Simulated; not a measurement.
# Magnetic starts on CuI (Marshite)

Aim: find out whether CuI (Marshite) keeps magnetic moments.

Method: PBE with U = 5.4 eV on Cu d, ortho-atomic projectors; plane waves, U on orthogonalised atomic orbitals unless named otherwise, collinear spin, no spin–orbit coupling.

Report form: the programs' logs are mostly left out.

The database entry behind the starting cell differs from later determinations by our own check (about 0.15 % long (mineral sample)), so it need not match the best structure at ambient conditions.

### Step 1. The structure

Symmetry: F-43m, No. 216, cubic system. The conventional cell has a = 6.063 Å, b = 6.063 Å, c = 6.063 Å, α = 90.00°, β = 90.00°, γ = 90.00°. Cu has 4 I at 2.63 Å nearest. Nearest to I lie 4 Cu at 2.63 Å. Farther neighbours and most contacts between anions are not listed.

### Step 2. Probe run

One run in the crystal's own cell, under PBE with U = 5.4 eV on Cu d, ortho-atomic projectors, shows which elements keep a moment. Transition or f elements with 0.3 μB or more enter the spin model; moments induced on other atoms do not.

The input, input.yaml:

```yaml
crystal:
  lattice:
    - [0.0, 3.0315, 3.0315]
    - [3.0315, 0.0, 3.0315]
    - [3.0315, 3.0315, 0.0]
  atoms:
    - { symbol: Cu, position: [0.25, 0.25, 0.25], spin: 1.0 }
    - { symbol: I, position: [0.0, 0.0, 0.0] }
magnetization:
  spin_polarized: true
kpoints:
  mp_grid: { grid: [7, 7, 7] }
hamiltonian:
  xc: pbe
  hubbard:
    sites: [{ species: Cu, l: d, u_eff: 5.4 }]
    projectors: ortho-atomic
scf:
  occupations: { method: fermi_dirac, width: 0.05 }
output:
  eigenvalues: true
```

The run is started by

```console
dft run input.yaml --threads 4 --pin off --max-ram 8192MiB --backend cpu --events-out ev --progress --plain --runs-dir out
```

The job ended after 2.6 s (4 threads of Arm Neoverse V2, shared host; peak memory 0.35 GiB; 8.3 s of CPU time).

No atom keeps a moment above 0.05 μB.

The run ends non-magnetic; no element reaches 0.3 μB.

### Step 3. Parallel start

The parallel start is run again with a narrower occupation width, which is kinder to small moments.

Edit input.yaml of step 2 so:

```diff
@@ -18,3 +18,3 @@
 scf:
-  occupations: { method: fermi_dirac, width: 0.05 }
+  occupations: { method: fermi_dirac, width: 0.04 }
 output:
```

It took 2.3 s on 4 threads; peak memory 0.36 GiB.

No atom keeps a moment above 0.05 μB.

The run ends non-magnetic.

### Step 4. Compensated q=(0,1/2,1/2) +− start

Some crystals lose a parallel moment but keep an opposed one, so this pattern is tried.

input.yaml, the sections that differ from step 3:

```yaml
crystal:
  lattice:
    - [0.0, 3.0315, 3.0315]
    - [6.063, 0.0, 6.063]
    - [6.063, 3.0315, 3.0315]
  atoms:
    - { symbol: Cu, position: [0.25, 0.0, 0.25], spin: 1.0 }
    - { symbol: Cu, position: [0.25, 0.5, 0.25], spin: -1.0 }
    - { symbol: I, position: [0.0, 0.0, 0.0] }
    - { symbol: I, position: [0.0, 0.5, 0.0] }
output:
  eigenvalues: true
  write_density: true
  write_potential: true
  elf: true
  volumetric_format: npy
# magnetization, kpoints, hamiltonian, scf: as in step 3
```

Elapsed: 9.3 s, on 4 threads; peak memory 0.59 GiB; 35 s of CPU time.

No atom keeps a moment above 0.05 μB.

The run ends non-magnetic.

### Step 5. Compensated q=(0,0,1/2) +− start

This run holds the same structure in another cell (b 8.574 → 4.287 Å, c 7.426 → 8.574 Å, α 30.0 → 60.0°, β 54.7 → 60.0°).

input.yaml, the sections that differ from step 4:

```yaml
crystal:
  lattice:
    - [0.0, 3.0315, 3.0315]
    - [3.0315, 0.0, 3.0315]
    - [6.063, 6.063, 0.0]
  atoms:
    - { symbol: Cu, position: [0.25, 0.25, 0.125], spin: 1.0 }
    - { symbol: Cu, position: [0.25, 0.25, 0.625], spin: -1.0 }
    - { symbol: I, position: [0.0, 0.0, 0.0] }
    - { symbol: I, position: [0.0, 0.0, 0.5] }
kpoints:
  mp_grid: { grid: [8, 8, 4] }
output:
  eigenvalues: true
# magnetization, hamiltonian, scf: as in step 4
```

It took 6.4 s on 4 threads; peak memory 0.56 GiB; 24 s of CPU time.

No atom keeps a moment above 0.05 μB.

The run ends non-magnetic.

### Step 6. Summary of results

```json
{"start “parallel +”": "non-magnetic", "start “compensated q=(0,1/2,1/2) +−”": "non-magnetic", "start “compensated q=(0,0,1/2) +−”": "non-magnetic"}
```

In words: CuI (Marshite) keeps no moment at this level from any start that finished.

[Logs and program files are shortened in this print: banners, set-up blocks, solver, clock and traceback lines can be left out without a mark of their own.]

[Logs are printed without paths, hosts, clocks, repeated set-up lines and the standing remarks that a program may print on its own settings, such as how far it seeks lower states.]

[Hosts, paths, dates, database ids (printed as entryN), source tags and the programs' standing remarks are cut or masked in the printed files.]

[Where a cell is said to come from a database of computed structures, the database is the Materials Project.]
